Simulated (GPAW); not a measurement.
An input for GPAW 26.7.0 (TiNCl (Pmmn)):

```python
import json
import numpy as np
from gpaw.mpi import world
from gpaw import GPAW

calc = GPAW('gs.gpw').fixed_density(kpts={'size': (4, 4, 2), 'gamma': True},
    nbands=276,
    convergence={'bands': 237},
    txt='nscf.txt')
calc.write('full.gpw', mode='all')
res = {}
kpts = calc.get_ibz_k_points()
res['kpts'] = kpts
res['eigenvalues'] = [calc.get_eigenvalues(kpt=k) for k in range(len(kpts))]
res['n_electrons'] = calc.get_number_of_electrons()

if world.rank == 0:
    with open('result.json', 'w') as f:
        json.dump(res, f, default=lambda x: x.tolist())
```

```sh
mpirun -n 4 gpaw python run.py
```

The stored states that it reads are on a 4×4×2 mesh. Symmetry: Pmmn, No. 59, orthorhombic system. The conventional cell has a = 3.258 Å, b = 3.937 Å, c = 7.803 Å, α = 90.00°, β = 90.00°, γ = 90.00°. Nearest to Ti lie 4 N at 2.01 Å and 2 Cl at 2.42 Å. Nearest to N lie 4 Ti at 2.01 Å. Cl has 2 Ti at 2.42 Å nearest. Farther neighbours and most contacts between anions are not listed.

Estimate wall time and host memory on 4 MPI ranks of Arm Neoverse V2, shared host.

It took 2.4 min; on shared hardware allow 71 s to 4.7 min. Peak host memory was 1.3 GiB.

[Paths, hosts, dates, memory and timing lines, banners, echoed tables and standing remarks are left out of the program output.]

[Logs are printed without paths, hosts, clocks, repeated set-up lines and the standing remarks that a program may print on its own settings, such as how far it seeks lower states.]

[Runs of the session that timed out or met a known fault of the program may be left out.]

[Hosts, paths, dates, database ids (printed as entryN), source tags and the programs' standing remarks are cut or masked in the printed files.]
